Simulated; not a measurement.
# As2Ir (P2_1/c): H_i (antibonding, by As), q = −1, part 2 of 2

Wanted: the geometry of H_i (antibonding, by As) at charge −1 in As2Ir (P2_1/c), and the states that it brings. We take a cell of 24 host atoms with 1 H put in.

Plane-wave PAW DFT, PBEsol; relaxation and single points of a defect supercell at fixed charge in a uniform background.

So far: The structure; Geometry, PBEsol.

### Step 3. Levels and charges at this geometry

Level of this step: plane-wave PAW DFT, PBEsol; single point of a charged defect supercell on the structure relaxed with PBEsol; PAW set soft_1.

The relaxed structure is kept and the sampling changed to a 2×2×2 shifted mesh. This run also reports how far each state near the gap is spread.

The sampling is now a 2×2×2 shifted mesh.

Contents of qm1.point/input.yaml:

```yaml
crystal:
  checkpoint: "../qm1.relax.run"
  host: checkpoint
total_charge: -1
basis:
  ecutwfc: 420
  xc_grid: 2
hamiltonian:
  xc: pbesol
  pseudopotentials: { kind: paw, paw: { folder: soft_1 }, xc_functional: pbe }
kpoints:
  mp_grid: { grid: [2, 2, 2], shift: [0.5, 0.5, 0.5] }
scf:
  occupations: { method: fermi_dirac, width: 0.01 }
  max_iter: 60
output:
  forces: true
  eigenvalues: true
  charged_corrections:
    epsilon: [[19.36, 0.0, -0.27], [0.0, 22.36, 0.0], [-0.27, 0.0, 19.19]]
    static_epsilon: [[26.76, 0.0, -0.14], [0.0, 29.56, 0.0], [-0.14, 0.0, 26.81]]
    defect_position: [0.32942, 0.240022, 0.380176]
  eigenstates: { localisation: true }
  populations: true
  band_densities: [{ bands: [v1, v1] }, { bands: [c1, c1] }]
  write_density: true
  write_potential: true
  volumetric_format: npy
  elf: true
checkpoint:
  read: "../qm1.relax.run"
  write: "../qm1.point.run"
  compress: false
  write_wavefunctions: false
  write_every: 100000
```

Run with:

```console
$ dft run input.yaml --threads 8 --pin off --max-ram 15073MiB --backend cpu --events-out ev --progress --plain --runs-dir out
```

Numbers of over 12 decimals in the logs are rounded to 6 here.

The program printed:

```text
[...]
crystal.checkpoint: the structure is that of <dir>, a `relax` run, at its step 19: its result, under pbesol at a charge of -1 e; 25 atoms read, 0 with a starting moment; crystal.structure_sha256 for this input is
[...]
Crystal: 25 atoms, lattice volume = 417.605 Å³
Basis set: ecut = 420 eV, 8179 PW (Γ), exchange–correlation on 120×96×120 points (8 copies of the dense FFT grid, shifted against one another)
Bands: 227, of which v1, the nominal top of the filled ones, is band 189 counted from 1 (188 counted from 0)
Symmetry: 1 space group operations
[...]
k-points: 4 of 8 (time reversal used)
[...]
Stability of the state it starts from, as read at its close in the unpolarized treatment: not read negative (Ritz values of 1 − χ₀K, real part plus size of imaginary part, from 1.1 to 1.3, by its mixing steps under no symmetry)
[...]
iter 1 solved again at ethr=5.56e-5 eV; its pass at ethr=3.10e-3 eV (dr2=2.10e-1 eV) is discarded
[...]
SCF iter   8: F=-171422.003547 eV  HF=-171422.003547 eV  |F-HF|=2.33e-10  |Δ(HF+E_count)|=   4.80e-9  Δρ=1.31e-6  dr2=5.91e-9  ethr=2.65e-11  ⟨swp⟩=7.0  Hψ=5460  notcnv=0
SCF 1 converged in 8 iterations: F = -171422.003547 eV  dr2 = 5.91e-9
[...]
SCF converged after 8 iterations
Free energy (F): -171422.003547 eV
[...]
Internal energy: -171422.003547 eV  (E = F + TS)
E sigma→0 (E₀):  -171422.003547 eV
Entropy (-TS):   -0.000000 eV (-0.000 meV/atom)
Fermi energy:    15.757984 eV
[...]
--- Forces (eV/Å), atoms counted from 1 ---
  atom   1  As    -0.18888314     0.01231875    -0.21376135
  atom   2  As    -0.22470871    -0.00895778    -0.26632244
  atom   3  As    -0.10558934    -0.03934839    -0.24343260
  [... 3 atoms left out ...]
  atom   7  As     0.10849343     0.03042849     0.25394129
  [... 1 atom left out ...]
  atom   9  As    -0.11978415     0.02904452    -0.48852779
  [... 1 atom left out ...]
  atom  11  As    -0.30518182     0.05667758    -0.24364365
  [... 1 atom left out ...]
  atom  13  As     0.14953254    -0.00618170     0.45900487
  [... 4 atoms left out ...]
  atom  18  Ir    -0.21020357    -0.09913567     0.08754938
  atom  19  Ir    -0.16331099    -0.19798272    -0.06176273
  [... 2 atoms left out ...]
  atom  22  Ir     0.04644321    -0.13729119    -0.17357957
  [... 1 atom left out ...]
  atom  24  Ir    -0.05972957    -0.01590814     0.05415312
  atom  25  H      0.04439299     0.11741902    -0.06333986
  max |Σ_I F_I| component: 1.75e-6 eV/Å
[...]
F Makov-Payne    = n/a  (the rows are of the electrons' constant alone; dft place-levels tells what screens the charge)
[...]
--- Band table (eV) ---
[...]
[... further k-points left out ...]
--- Löwdin populations: 25 sites ---
  site symbol       q [e]
     0     As     15.1216
     1     As     15.1349
     2     As     15.1076
  [... 3 atoms left out ...]
     6     As     15.1407
  [... 1 atom left out ...]
     8     As     15.0936
  [... 1 atom left out ...]
    10     As     15.1427
  [... 1 atom left out ...]
    12     As     15.0476
  [... 4 atoms left out ...]
    17     Ir     16.6895
    18     Ir     16.6467
  [... 2 atoms left out ...]
    21     Ir     16.6664
  [... 1 atom left out ...]
    23     Ir     16.7044
    24      H      0.9649
  spilling = 0.004961 (of n_electrons = 378.000000)
--- Band densities, each state counted as filled ---
  window                                       electrons  max residual (eV)  cut levels
  bands: [v1, v1]                               2.000000             1.2e-9           0
  bands: [c1, c1]                               2.000000             8.0e-5           0
```

Run time: 14 s. Hardware: 8 threads of Arm Neoverse V2, shared host; peak memory 2 GiB; 1.8 min of CPU time.

In the SCF lines HF is the Harris–Foulkes energy and dr2 the Hartree energy of the density residual, in eV; the loop may stop once dr2 is under the threshold and the program's other checks hold. Hψ counts applications of the Hamiltonian.

Under PBEsol at a 2×2×2 shifted mesh the largest force component on this structure is 0.50 eV/Å, so it isn't at rest in these settings.

From eigenstates.tsv, first k-point; energies on the run's zero. The participation number counts the atoms that a state is spread over, of 25; bands count from 0.

| spin | band | energy (eV) | occupation | participation | largest share on | share |
| --- | --- | --- | --- | --- | --- | --- |
| both | 183 | 14.015 | 2.00 | 15.0 | Ir18 | 0.14 |
| both | 184 | 14.225 | 2.00 | 17.0 | As5 | 0.10 |
| both | 185 | 14.282 | 2.00 | 19.2 | As2 | 0.09 |
| both | 186 | 14.405 | 2.00 | 18.6 | Ir24 | 0.10 |
| both | 187 | 14.704 | 2.00 | 14.1 | Ir24 | 0.15 |
| both | 188 | 15.397 | 2.00 | 16.3 | Ir24 | 0.12 |
| both | 189 | 16.058 | 0.00 | 19.9 | Ir20 | 0.09 |
| both | 190 | 16.082 | 0.00 | 18.2 | Ir21 | 0.11 |
| both | 191 | 16.196 | 0.00 | 19.9 | Ir20 | 0.08 |
| both | 192 | 16.336 | 0.00 | 17.7 | As15 | 0.11 |
| both | 193 | 16.371 | 0.00 | 19.4 | Ir20 | 0.09 |

Under PBEsol at the first k-point of a 2×2×2 shifted mesh, the highest filled state is spread over 16 of 25 atoms, and the lowest empty one, 0.66 eV above it, is spread over 20 of 25 atoms.

Löwdin populations of the atoms near the centre, and their excess over far atoms of the same element, which can also hold differences between inequivalent host sites (the log counts sites from 0):

| atom | distance from the centre (Å) | electrons | excess |
| --- | --- | --- | --- |
| H25 | 1.19 | 0.965 | - |
| As13 | 1.61 | 15.048 | -0.062 |
| As11 | 1.92 | 15.143 | 0.033 |
| Ir19 | 1.98 | 16.647 | -0.030 |
| As3 | 2.48 | 15.108 | -0.002 |
| As7 | 2.66 | 15.141 | 0.031 |
| Ir22 | 2.84 | 16.666 | -0.011 |
| Ir24 | 2.87 | 16.704 | 0.027 |

Smooth density of the highest filled band in the ab plane at fractional z = 0.380, through the centre, with atoms of As and H within 0.45 Å of it.

Values in units of 1e-2 Å⁻³, 10 rows by 16 columns, each cell a mean:
```
0.2 0.2 0.1 0.1 0.1 0.2 0.5 0.8 0.9 0.9 1.3 0.7 0.4 0.6 0.2 0.1
0.7 0.6 0.1 0.1 0.1 0.2 0.3 0.6 1.5 1.1 1.1 2.5 2.4 1.0 0.2 0.2
0.2 0.5 0.3 0.0 0.1 0.2 0.3 0.4 1.0 2.1 0.8 0.4 1.1 0.8 0.2 0.1
0.2 0.3 0.2 0.1 0.2 0.2 0.1 0.1 0.2 0.6 1.3 0.7 0.2 0.2 0.1 0.2
0.4 0.4 0.2 0.2 0.4 0.5 0.3 0.1 0.1 0.5 1.5 1.7 0.8 0.2 0.1 0.3
0.2 0.2 0.2 0.1 0.2 0.4 0.4 0.2 0.1 0.5 0.9 0.4 0.5 0.3 0.2 0.1
0.3 0.2 0.1 0.1 0.1 0.1 0.1 0.3 0.6 0.6 1.1 1.2 1.0 0.6 0.3 0.2
0.3 0.3 0.1 0.0 0.1 0.2 0.4 0.5 0.7 0.5 0.2 0.4 0.6 0.5 0.3 0.2
0.2 0.2 0.1 0.1 0.2 0.2 0.3 1.3 1.2 0.7 0.8 0.9 0.6 0.3 0.1 0.2
0.2 0.2 0.1 0.1 0.3 0.4 0.4 0.3 0.3 0.3 0.8 1.5 1.7 0.7 0.2 0.1
```
Columns run along a (8.7 Å), rows up along b (6.7 Å). Atoms in or near the plane, at fractional coordinates: As at (0.71, 0.42), As at (0.73, 0.93), H at (0.48, 0.15).

Smooth density of the lowest empty band in the ab plane at fractional z = 0.380, through the centre, with atoms of As and H within 0.45 Å of it.

Ten steps, logarithmic in the rise over the least value, from '_' (-0.04 × 1e-2 Å⁻³) to '@' (1.27 × 1e-2 Å⁻³), each cell a mean:
```
@@@@%%##++++++++++==++####**==**##__**##**++++##
##%%%%%%**++++++++++**##%%##++**%%##++##**++****
%%####******++++++**##%%####****%%@@@@@@##++##%%
@@@@%%++==++++++****##%%%%%%##++**%%@@@@%%****%%
##%%%%**====++++++**####%%%%%%##++++##%%##**++**
++******++==++++++++****####%%####++++++****++++
####****++++++****++++++****##%%%%##**++++++**##
%%%%%%##**++******++++++++**%%@@@@@@%%**++++**##
@@@@@@%%**==++******======++##%%@@@@%%##++==++##
%%@@@@@@##====++**++====----++******##**++====**
**%%@@@@##++==++++====++++++++********++======++
##########**++**++==++##******####%%####**++++**
%%%%##**++++******++**%%##**++**##%%%%####**++**
######++==++++********##%%##++==++**####********
####**++==++++****##%%@@%%##**++++++++********##
%%%%####**++++++++**%%@@@@%%########**++++++++**
++**####****++++++++**##%%####%%@@@@%%##++++==++
####++++++++++++++==++****++**%%%%%%%%##**++++##
```
Columns run along a (8.7 Å), rows up along b (6.7 Å). Atoms in or near the plane, at fractional coordinates: As at (0.71, 0.42), As at (0.73, 0.93), H at (0.48, 0.15).

ELF in the ab plane at fractional z = 0.380, through the centre, with atoms of As and H within 0.45 Å of it. It is the smooth field of the valence electrons, not physical close to the nuclei.

Ten even steps from '_' (0.05) to '@' (0.92), each cell a mean:
```
--++**++--..__..--==--::::::==++--__..++**==----
----==++--..__..--==--::--::==**++::..==**++----
==--------..__..--==--::------++##**==++**++----
--------::..____::----::--==----++****++++==----
--::::::::..____..::--------------====----::----
**++==--::..______..::::----------::..____..--++
**##**++::____________..::--==++++==..____..--++
++++**++--..____....____..--++******==::__..--++
**==++++==::..::----::....::==++====++==::..==**
##****++==::::--++++==--::--++==....--**++----++
++****++--::::==++++==------++**--..::****==::--
::--++==--....--====--::----==****====****==::::
--::::--::____..--==--::------==++++++**++==----
------::::______..==++++--------------==--------
======--::________--%%@@##--------::..__....::--
++++++++--..______..**@@@@++==++++==::..____::==
++****++--..________::++**====++++++++==::..::==
++****++--..__..::::::..::::==++--::==**++--::--
```
Columns run along a (8.7 Å), rows up along b (6.7 Å). Atoms in or near the plane, at fractional coordinates: As at (0.71, 0.42), As at (0.73, 0.93), H at (0.48, 0.15).

### Step 4. A series in cutoff

Contents of qm1.s0/input.yaml:

```yaml
crystal:
  checkpoint: "../qm1.relax.run"
  host: checkpoint
total_charge: -1
basis:
  ecutwfc: 250
  xc_grid: 2
hamiltonian:
  xc: pbesol
  pseudopotentials: { kind: paw, paw: { folder: soft_1 }, xc_functional: pbe }
kpoints:
  mp_grid: { grid: [2, 2, 2], shift: [0.5, 0.5, 0.5] }
scf:
  occupations: { method: fermi_dirac, width: 0.01 }
  max_iter: 60
output:
  forces: true
  eigenvalues: true
  charged_corrections:
    epsilon: [[19.36, 0.0, -0.27], [0.0, 22.36, 0.0], [-0.27, 0.0, 19.19]]
    static_epsilon: [[26.76, 0.0, -0.14], [0.0, 29.56, 0.0], [-0.14, 0.0, 26.81]]
    defect_position: [0.32942, 0.240022, 0.380176]
checkpoint:
  write: "../qm1.s0.run"
  compress: false
  write_wavefunctions: false
  write_every: 100000
```

Single points on the same structure, on Arm Neoverse V2, shared host:

| setting | threads | energy less the last (eV) | largest force (eV/Å) | SCF cycles | time | peak memory (GiB) |
| --- | --- | --- | --- | --- | --- | --- |
| 250 | 8 | 18.9893 | 0.598 | 9 | 6.3 s | 1.1 |
| 350 | 8 | 0.1778 | 0.501 | 9 | 9.6 s | 1.6 |
| 460 | 8 | 0.0175 | 0.501 | 9 | 14 s | 2.2 |
| 520 | 8 | 0.0085 | 0.501 | 9 | 16 s | 2.6 |
| 600 | 8 | 0.0036 | 0.501 | 9 | 21 s | 3.1 |
| 800 | 8 | 0.0000 | 0.501 | 9 | 32 s | 4.3 |

From the caveats of place-levels on the PBEsol run of this state at a 2×2×2 shifted mesh, each cut to its opening words:

- charge −1: it parts from the run at its places by a charge that spreads by about 2.5 Å along one vector (1 Å or more is wide), by its potential at epsilon [[19.36, 0, [...]
- charge −1: the host's ions (past the first shell or, of a walk that freed a part, those that it held) aren't shown at rest: they stand up to 0.177 Å off their sites, 0.74 [...]

### Step 5. What came out

```yaml
charge: −1
total_moment: none, the run has no spin polarisation
energy_gained_in_the_first_finished_relaxation_of_this_state_as_set_up: 1.20 eV, from the start as set up
largest_displacement_from_the_places_given_at_the_start: 1.19 Å
neighbours_of_h25: Ir 1.64, As 1.86, As 2.13, Ir 2.38, As 2.45, As 2.51 Å
highest_filled_state_at_the_first_k_point: spread over 16 of 25 atoms
lowest_empty_state_at_the_first_k_point: 0.66 eV above it, spread over 20 of 25 atoms
```

**Reading.** At charge −1 the cell relaxes by 1.20 eV from its start (a figure that depends in part on that start) in its first finished relaxation; after the last one (PBEsol) atoms stand up to 1.19 Å from the places given at the start; at the first k-point the highest filled state is spread over 16 of 25 atoms and the lowest empty one lies 0.66 eV above it. place-levels (PBEsol) holds charge −1 at 0 μB (lowest) and 2 μB (0.29 eV over the lowest), and puts (0/−1) at 0.73 eV (no change of the lowest state) above the valence top, with a gap of 0.76 eV. The energy fell by 1.200 eV from the randomly displaced start; against the sites as typed, H25 ends farthest off, by 1.19 Å, once the mean shift is taken out. H25 ends 1.19 Å from where it was put, so the defect's name tells the start alone. Against a neutral run at the same places, place-levels reads the difference in charge as wide (2.50 Å where it is widest against the cell, wide from 1.02 Å); the carrier so read can be that of either run. Limits: the images are only 6.7 Å apart; PBEsol makes the gap too small and tends to spread out bound carriers; spin–orbit coupling, which can matter with heavy atoms, is left out; force components of up to 0.50 eV/Å remain in a run at the final settings.

[Logs are printed without paths, hosts, clocks, repeated set-up lines and the standing remarks that a program may print on its own settings, such as how far it seeks lower states.]

[Hosts, paths, dates, database ids (printed as entryN), source tags and the programs' standing remarks are cut or masked in the printed files.]

[A defect's name tells the site on which it was built; relaxed atoms can leave that site.]

[For some hosts the program warned that the k-mesh of the response run may be too coarse for force constants and the static dielectric constant; such warnings are not shown here.]
